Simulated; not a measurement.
## Tl (P6_3/mmc, 2 atoms in the cell): Grüneisen parameters

Wanted: mode Grüneisen parameters of Tl (P6_3/mmc, 2 atoms in the cell).

Calculated with an electronic-structure code; DFT PBEsol, scalar-relativistic, plane waves, PAW; PAW set soft_1.

This is a report of a sequence of runs, with most program output left out.

## 1. The starting structure

The structure is hexagonal, space group P6_3/mmc (No. 194). The conventional cell has a = 3.502 Å, b = 3.502 Å, c = 5.393 Å, α = 90.00°, β = 90.00°, γ = 120.00°. Nearest to Tl lie 12 Tl at 3.37 to 3.50 Å.

Structure file:

```cif
data_structure
_symmetry_space_group_name_H-M 'P 1'
_symmetry_Int_Tables_number 1
_cell_length_a 3.5021
_cell_length_b 3.5021
_cell_length_c 5.3932
_cell_angle_alpha 90.000
_cell_angle_beta 90.000
_cell_angle_gamma 120.000
_cell_volume 57.28
loop_
_atom_site_label
_atom_site_type_symbol
_atom_site_fract_x
_atom_site_fract_y
_atom_site_fract_z
_atom_site_occupancy
Tl1 Tl 0.33333 0.66667 0.25000 1
Tl2 Tl 0.66667 0.33333 0.75000 1
```

## 2. The dispersion

The cell comes from relaxations at this level that are not shown. Stability and thermal properties need the whole zone. Linear response on a 3×3×2 q mesh gives force constants as far as a supercell of that size would.

File input.yaml:

```yaml
crystal:
  lattice:
    - [3.5021013998, 0.0, 0.0]
    - [-1.7510506999, 3.0329087789, 0.0]
    - [0.0, 0.0, 5.3931984437]
  atoms:
    - { symbol: Tl, position: [0.3333333333, 0.6666666667, 0.25] }
    - { symbol: Tl, position: [0.6666666667, 0.3333333333, 0.75] }
kpoints:
  mp_grid: { grid: [15, 15, 8] }
hamiltonian:
  xc: pbesol
  pseudopotentials: { kind: paw, paw: { folder: soft_1 }, xc_functional: pbe }
scf:
  occupations: { method: methfessel_paxton, width: 0.2 }
output:
  eigenvalues: true
phonons:
  method: dfpt
  qmesh: [3, 3, 2]
  temperatures: { t_max: 1000, t_step: 50 }
  qpath:
    path:
      - [[0.0, 0.0, 0.0], [0.5, 0.0, 0.0], [0.33333333, 0.33333333, 0.0], [0.0, 0.0, 0.0], [0.0, 0.0, 0.5], [0.5, 0.0, 0.5], [0.33333333, 0.33333333, 0.5], [0.0, 0.0, 0.5]]
      - [[0.5, 0.0, 0.5], [0.5, 0.0, 0.0]]
      - [[0.33333333, 0.33333333, 0.5], [0.33333333, 0.33333333, 0.0]]
    npoints: 10
```

The run is started by

```
dft run input.yaml --threads 4 --pin off --max-ram 10240MiB --backend cpu --events-out ev --progress --plain --runs-dir out
```

It took 38 s on 4 threads of AMD EPYC 9R45 (Zen 5), shared host; peak memory 1.7 GiB.

Numbers from this step:

```
volume per atom                                         : 28.64 Å³
gap on the k-mesh                                       : 0 eV
sum-rule residual before enforcement                    : 6.73e-5 eV/Å²
lowest frequency on the path                            : 0 cm⁻¹
point group                                             : 6/mmm
highest frequency on the path or at a solved wavevector : 92.65 cm⁻¹
mean frequency                                          : 47.2 cm⁻¹
Debye temperature (second moment)                       : 94 K
logarithmic mean frequency                              : 42.9 cm⁻¹
highest optical mode at the zone centre (no LO-TO term) : 92.65 cm⁻¹
lowest optical zone-centre mode                         : 33.74 cm⁻¹
lowest mode on the q mesh (acoustic modes at Γ apart)   : 20.92 cm⁻¹
zero-point energy per atom                              : 8.77 meV
heat capacity at 300 K                                  : 24.81 J/(mol atoms K)
vibrational entropy at 300 K                            : 64.35 J/(mol atoms K)
```

Frequencies (cm⁻¹) solved at each irreducible wavevector; negative means imaginary. Frequencies by wavevector, by row:

```csv
q in reciprocal lattice units,star,mode 1,mode 2,mode 3,mode 4,mode 5,mode 6
0 0 0,1,0,0,0,33.7,33.7,92.7
0 0 -0.5,1,21.7,21.7,21.7,21.7,53.5,53.5
0 0.3333 0,6,20.9,30.1,45.3,56,64.2,72.4
0 0.3333 -0.5,6,34.5,34.5,34.5,34.5,72.8,72.8
0.3333 0.3333 0,2,43.3,50.8,50.8,61.1,61.1,68.3
0.3333 0.3333 -0.5,2,22.9,22.9,51.9,51.9,74.1,74.1
```

Symmetry leaves 6 wavevectors to solve. The lowest mode among them, the acoustic zeros apart, lies at q = (0, 0.333, 0) and is real, 20.9 cm⁻¹.

## 3. Relaxing at another volume, volume ratio 0.97

The volume is scaled by 0.97 and held, while shape and atoms relax as far as symmetry allows. The modes can then be followed against volume.

input.yaml, the sections that differ from step 2:

```yaml
crystal:
  lattice:
    - [3.4667242195, 0.0, 0.0]
    - [-1.7333621097, 3.002271242, 0.0]
    - [0.0, 0.0, 5.3387179669]
  atoms:
    - { symbol: Tl, position: [0.3333333333, 0.6666666667, 0.25] }
    - { symbol: Tl, position: [0.6666666667, 0.3333333333, 0.75] }
output:
  forces: true
  stress: true
  eigenvalues: true
relax:
  adjacent_minimum: "off"
  f_tol: 0.001
  max_steps: 60
  cell: { stress_tol: 0.01, fix: [volume] }
# kpoints, hamiltonian, scf: as in step 2
# phonons: removed
```

The job ended after 2.9 s (4 threads; peak memory 0.55 GiB; 10 s of CPU time).

Step by step:

```csv
step,energy less that of the first step (eV),largest force component (eV/Å),pressure (GPa),volume (Å³)
1,0.0000,0.0000,1.21,55.57
2,0.0000,0.0000,1.21,55.57
3,-0.0001,0.0000,1.19,55.57
4,-0.0001,0.0000,1.19,55.57
5,-0.0001,0.0000,1.18,55.57
6*,-0.0001,0.0000,1.18,55.57
```

Relaxation steps marked * repeat the geometry before them on a plane-wave basis chosen anew for their cell, so energy and pressure can jump there.

The run keeps the 24 symmetry operations that it works with, so distortions that break them were not tested.

```csv
"conventional cell, symmetrised",before,after,change
a (Å),3.467,3.455,-0.3 %
b (Å),3.467,3.455,-0.3 %
c (Å),5.339,5.375,+0.7 %
volume (Å³/atom),27.78,27.78,+0.0 %
```

Final coordinates:

```xyz
2
Lattice="3.4550 0.0000 0.0000 -1.7275 2.9921 0.0000 0.0000 0.0000 5.3751" Properties=species:S:1:pos:R:3 pbc="T T T"
Tl    0.0000    1.9947    1.3438
Tl    1.7275    0.9974    4.0313
```

This step gave:

| Quantity | Value |
| --- | --- |
| pressure | 1.183 GPa |
| volume per atom | 27.78 Å³ |

The cell grew by 0.0 % in volume.

## 4. Phonons at the other volume, volume ratio 0.97

The phonons are repeated at this volume on the same k and q meshes.

input.yaml, the sections that differ from step 3:

```yaml
crystal:
  lattice:
    - [3.4549639531, 0.0, 0.0]
    - [-1.7274819765, 2.9920865526, 0.0]
    - [0.0, 0.0, 5.3751244835]
  atoms:
    - { symbol: Tl, position: [0.3333333333, 0.6666666667, 0.25] }
    - { symbol: Tl, position: [0.6666666667, 0.3333333333, 0.75] }
output:
  eigenvalues: true
phonons:
  method: dfpt
  qmesh: [3, 3, 2]
  temperatures: { t_max: 1000, t_step: 50 }
  qpath:
    path:
      - [[0.0, 0.0, 0.0], [0.5, 0.0, 0.0], [0.33333333, 0.33333333, 0.0], [0.0, 0.0, 0.0], [0.0, 0.0, 0.5], [0.5, 0.0, 0.5], [0.33333333, 0.33333333, 0.5], [0.0, 0.0, 0.5]]
      - [[0.5, 0.0, 0.5], [0.5, 0.0, 0.0]]
      - [[0.33333333, 0.33333333, 0.5], [0.33333333, 0.33333333, 0.0]]
    npoints: 10
# kpoints, hamiltonian, scf: as in step 3
# relax: removed
```

Elapsed: 36 s, on 4 threads; peak memory 1.6 GiB; 2.3 min of CPU time.

Numbers from this step:

```
sum-rule residual before enforcement                    : 5.69e-5 eV/Å²
highest frequency on the path or at a solved wavevector : 96 cm⁻¹
mean frequency                                          : 50.1 cm⁻¹
Debye temperature (second moment)                       : 100 K
logarithmic mean frequency                              : 45.6 cm⁻¹
highest optical mode at the zone centre (no LO-TO term) : 95.96 cm⁻¹
lowest optical zone-centre mode                         : 33.66 cm⁻¹
lowest mode on the q mesh (acoustic modes at Γ apart)   : 21.8 cm⁻¹
zero-point energy per atom                              : 9.32 meV
heat capacity at 300 K                                  : 24.80 J/(mol atoms K)
vibrational entropy at 300 K                            : 62.91 J/(mol atoms K)
```

Frequencies (cm⁻¹) solved at each irreducible wavevector; negative means imaginary. Frequencies by wavevector, by row:

```csv
q in reciprocal lattice units,star,mode 1,mode 2,mode 3,mode 4,mode 5,mode 6
0 0 0,1,0,0,0,33.7,33.7,96
0 0 -0.5,1,21.9,21.9,21.9,21.9,56.6,56.6
0 0.3333 0,6,21.8,31.3,47.5,60.3,69.1,76.1
0 0.3333 -0.5,6,36.1,36.1,37.4,37.4,76.9,76.9
0.3333 0.3333 0,2,47.8,53.5,53.5,65.5,65.5,73.1
0.3333 0.3333 -0.5,2,25.9,25.9,56.7,56.7,78.6,78.6
```

The highest optical mode at the zone centre (no LO-TO term) is 96.0 cm⁻¹, +3.3 cm⁻¹ against the base run.

## 5. Relaxing at another volume, volume ratio 1.03

The volume is scaled by 1.03 and held, while shape and atoms relax as far as symmetry allows. The modes can then be followed against volume.

input.yaml, the sections that differ from step 4:

```yaml
crystal:
  lattice:
    - [3.5367779263, 0.0, 0.0]
    - [-1.7683889631, 3.0629395317, 0.0]
    - [0.0, 0.0, 5.446599921]
  atoms:
    - { symbol: Tl, position: [0.3333333333, 0.6666666667, 0.25] }
    - { symbol: Tl, position: [0.6666666667, 0.3333333333, 0.75] }
output:
  forces: true
  stress: true
  eigenvalues: true
relax:
  adjacent_minimum: "off"
  f_tol: 0.001
  max_steps: 60
  cell: { stress_tol: 0.01, fix: [volume] }
# kpoints, hamiltonian, scf: as in step 4
# phonons: removed
```

Wall time 2.6 s (4 threads); peak memory 0.53 GiB.

The steps of the relaxation:

```csv
step,energy less that of the first step (eV),largest force component (eV/Å),pressure (GPa),volume (Å³)
1,0.0000,0.0000,-1.00,59.00
2,0.0000,0.0000,-1.00,59.00
3,-0.0001,0.0000,-0.99,59.00
4,-0.0001,0.0000,-0.99,59.00
5*,-0.0001,0.0000,-0.99,59.00
```

Relaxation steps marked * repeat the geometry before them on a plane-wave basis chosen anew for their cell, so energy and pressure can jump there.

Forces are held to the 24 operations that the run works with; a distortion that breaks them can't arise in this run.

```csv
"conventional cell, symmetrised",before,after,change
a (Å),3.537,3.543,+0.2 %
b (Å),3.537,3.543,+0.2 %
c (Å),5.447,5.429,-0.3 %
volume (Å³/atom),29.50,29.50,-0.0 %
```

Final coordinates:

```cif
data_structure
_symmetry_space_group_name_H-M 'P 1'
_symmetry_Int_Tables_number 1
_cell_length_a 3.5426
_cell_length_b 3.5426
_cell_length_c 5.4288
_cell_angle_alpha 90.000
_cell_angle_beta 90.000
_cell_angle_gamma 120.000
_cell_volume 59.00
loop_
_atom_site_label
_atom_site_type_symbol
_atom_site_fract_x
_atom_site_fract_y
_atom_site_fract_z
_atom_site_occupancy
Tl1 Tl 0.33333 0.66667 0.25000 1
Tl2 Tl 0.66667 0.33333 0.75000 1
```

Numbers from this step:

```yaml
pressure: -0.9942 GPa
volume_per_atom: 29.50 Å³
```

## 6. Phonons at the other volume, volume ratio 1.03

input.yaml, the sections that differ from step 5:

```yaml
crystal:
  lattice:
    - [3.5425704713, 0.0, 0.0]
    - [-1.7712852356, 3.0679560229, 0.0]
    - [0.0, 0.0, 5.4288027414]
  atoms:
    - { symbol: Tl, position: [0.3333333333, 0.6666666667, 0.25] }
    - { symbol: Tl, position: [0.6666666667, 0.3333333333, 0.75] }
output:
  eigenvalues: true
phonons:
  method: dfpt
  qmesh: [3, 3, 2]
  temperatures: { t_max: 1000, t_step: 50 }
  qpath:
    path:
      - [[0.0, 0.0, 0.0], [0.5, 0.0, 0.0], [0.33333333, 0.33333333, 0.0], [0.0, 0.0, 0.0], [0.0, 0.0, 0.5], [0.5, 0.0, 0.5], [0.33333333, 0.33333333, 0.5], [0.0, 0.0, 0.5]]
      - [[0.5, 0.0, 0.5], [0.5, 0.0, 0.0]]
      - [[0.33333333, 0.33333333, 0.5], [0.33333333, 0.33333333, 0.0]]
    npoints: 10
# kpoints, hamiltonian, scf: as in step 5
# relax: removed
```

Wall time 40 s (4 threads); peak memory 1.7 GiB; 2.5 min of CPU time.

Numbers from this step:

```
sum-rule residual before enforcement                    : 9.01e-5 eV/Å²
highest frequency on the path or at a solved wavevector : 88.42 cm⁻¹
mean frequency                                          : 44.2 cm⁻¹
Debye temperature (second moment)                       : 88 K
logarithmic mean frequency                              : 40.3 cm⁻¹
highest optical mode at the zone centre (no LO-TO term) : 88.42 cm⁻¹
lowest optical zone-centre mode                         : 32.8 cm⁻¹
lowest mode on the q mesh (acoustic modes at Γ apart)   : 19.89 cm⁻¹
zero-point energy per atom                              : 8.21 meV
heat capacity at 300 K                                  : 24.82 J/(mol atoms K)
vibrational entropy at 300 K                            : 66.00 J/(mol atoms K)
```

Frequencies (cm⁻¹) solved at each irreducible wavevector; negative means imaginary. Frequencies by wavevector, by row:

```csv
q in reciprocal lattice units,star,mode 1,mode 2,mode 3,mode 4,mode 5,mode 6
0 0 0,1,0,0,0,32.8,32.8,88.4
0 0 -0.5,1,21,21,21,21,49.9,49.9
0 0.3333 0,6,19.9,28.7,42.8,52.1,59.5,68.3
0 0.3333 -0.5,6,31.8,31.8,32.6,32.6,68.2,68.2
0.3333 0.3333 0,2,39.8,47.7,47.7,57.1,57.1,63.8
0.3333 0.3333 -0.5,2,20.4,20.4,47.5,47.5,69.5,69.5
```

The highest optical mode at the zone centre (no LO-TO term) is 88.4 cm⁻¹, -4.2 cm⁻¹ against the base run.

## 7. Grüneisen parameters

The Grüneisen parameter of a mode is minus the logarithmic change of its frequency with volume, −d ln ω / d ln V; weighted by heat capacity it gives the expansion.

Numbers from this step:

```yaml
bulk_modulus: 36.3 GPa
```

The phonon branches at the labelled points (cm⁻¹):

```csv
point,branch 1,branch 2,branch 3,branch 4,branch 5,branch 6
Γ,0,0,0,34,34,93
halfway,18,23,41,47,55,80
M,24,38,50,63,64,73
halfway,34,42,55,59,62,71
K,43,51,51,61,61,68
halfway,26,27,41,55,56,76
Γ,0,0,0,34,34,93
halfway,11,11,23,30,30,81
A,22,22,22,22,54,54
halfway,31,31,32,32,67,67
L,35,35,37,37,78,78
halfway,27,27,46,46,76,76
H,23,23,52,52,74,74
halfway,29,29,38,38,69,69
A,22,22,22,22,54,54
jump to L,35,35,37,37,78,78
halfway,28,33,46,51,70,78
M,24,38,50,63,64,73
jump to H,23,23,52,52,74,74
halfway,36,36,45,63,70,70
K,43,51,51,61,61,68
```

The same for volume x 0.97:

```csv
point,branch 1,branch 2,branch 3,branch 4,branch 5,branch 6
Γ,0,0,0,34,34,96
M,25,40,52,66,69,79
K,48,54,54,65,65,73
Γ,0,0,0,34,34,96
A,22,22,22,22,57,57
L,38,38,39,39,83,83
H,26,26,57,57,79,79
A,22,22,22,22,57,57
L,38,38,39,39,83,83
M,25,40,52,66,69,79
H,26,26,57,57,79,79
K,48,54,54,65,65,73
```

The same for volume x 1.03:

```csv
point,branch 1,branch 2,branch 3,branch 4,branch 5,branch 6
Γ,0,0,0,33,33,88
M,22,36,47,59,59,68
K,40,48,48,57,57,64
Γ,0,0,0,33,33,88
A,21,21,21,21,50,50
L,32,32,35,35,73,73
H,20,20,48,48,70,70
A,21,21,21,21,50,50
L,32,32,35,35,73,73
M,22,36,47,59,59,68
H,20,20,48,48,70,70
K,40,48,48,57,57,64
```

Mode Grueneisen parameter -dln(w)/dln(V), modes matched by rank; at Γ the acoustic branches take the value of a neighbouring point of the path. Mode grüneisen parameters along the path, in :

```csv
point,branch 1,branch 2,branch 3,branch 4,branch 5,branch 6
Γ,-0.20,0.87,2.02,0.45,0.45,1.37
halfway,0.76,1.08,1.59,2.24,2.41,1.65
M,2.19,1.84,1.78,1.94,2.56,2.51
halfway,2.61,1.80,2.06,1.97,2.46,2.43
K,3.05,1.91,1.91,2.26,2.26,2.27
halfway,1.86,1.25,1.80,2.40,2.27,1.73
Γ,0.32,0.61,2.03,0.45,0.45,1.37
halfway,0.93,0.93,3.31,0.50,0.50,1.53
A,0.70,0.70,0.70,0.70,2.10,2.10
halfway,1.39,1.39,2.62,2.62,1.90,1.90
L,2.74,2.74,2.07,2.07,2.14,2.14
halfway,3.12,3.12,2.62,2.62,2.13,2.13
H,3.98,3.98,2.95,2.95,2.05,2.05
halfway,2.30,2.30,2.19,2.19,1.91,1.91
A,0.70,0.70,0.70,0.70,2.10,2.10
jump to L,2.74,2.74,2.07,2.07,2.14,2.14
halfway,2.17,2.39,1.89,2.37,2.29,2.22
M,2.19,1.84,1.78,1.94,2.56,2.51
jump to H,3.98,3.98,2.95,2.95,2.05,2.05
halfway,2.51,2.51,3.15,2.49,2.08,2.08
K,3.05,1.91,1.91,2.26,2.26,2.27
```

(dS/dlnV)/C_V. Table of thermodynamic Grueneisen parameter by temperature:

```csv
temperature (K),thermodynamic Grueneisen parameter
50,2.08
100,2.08
150,2.08
200,2.08
250,2.08
300,2.08
350,2.08
400,2.07
450,2.07
500,2.07
550,2.07
600,2.07
650,2.07
700,2.07
750,2.07
800,2.07
850,2.07
900,2.07
950,2.07
1000,2.07
```

Gamma C_V/(B V) at the static volume. Table of volume expansion by temperature:

```csv
temperature (K),volume expansion (1e-6/K)
50,70.3
100,79.3
150,81.2
200,81.8
250,82.1
300,82.2
350,82.3
400,82.3
450,82.4
500,82.4
550,82.4
600,82.4
650,82.4
700,82.3
750,82.3
800,82.3
850,82.3
900,82.3
950,82.3
1000,82.3
```

## 8. What came out

```
bulk modulus                               : 36.3 GPa
thermodynamic Grüneisen parameter at 300 K : 2.075
volume expansion at 300 K, estimated       : 82.23 × 10⁻⁶ K⁻¹
```

**Reading.** By this estimate the volume grows by 82.2 × 10⁻⁶ per kelvin at 300 K. The highest optical mode at Γ goes from 96 to 88 cm⁻¹ as the cell grows, a Grüneisen parameter of 1.36. Mode parameters on the path run from -0.2 to 4.1, with a median of 2.1. Branches are matched by rank, so values near crossings are rough. The expansion is the Grüneisen estimate at the static volume, with the static bulk modulus. With no gap, or one that is small against the smearing, the frequencies hang on the k mesh and the smearing, most of all near Kohn anomalies. Spin-orbit coupling is left out, which can matter for the heavy elements here. The PAW files were made for PBE and serve the other functionals too. A phonon run warned that its eigensolver left some bands unconverged in a pass.

[Logs are printed without paths, hosts, clocks, repeated set-up lines and the standing remarks that a program may print on its own settings, such as how far it seeks lower states.]

[Hosts, paths, dates, database ids (printed as entryN), source tags and the programs' standing remarks are cut or masked in the printed files.]
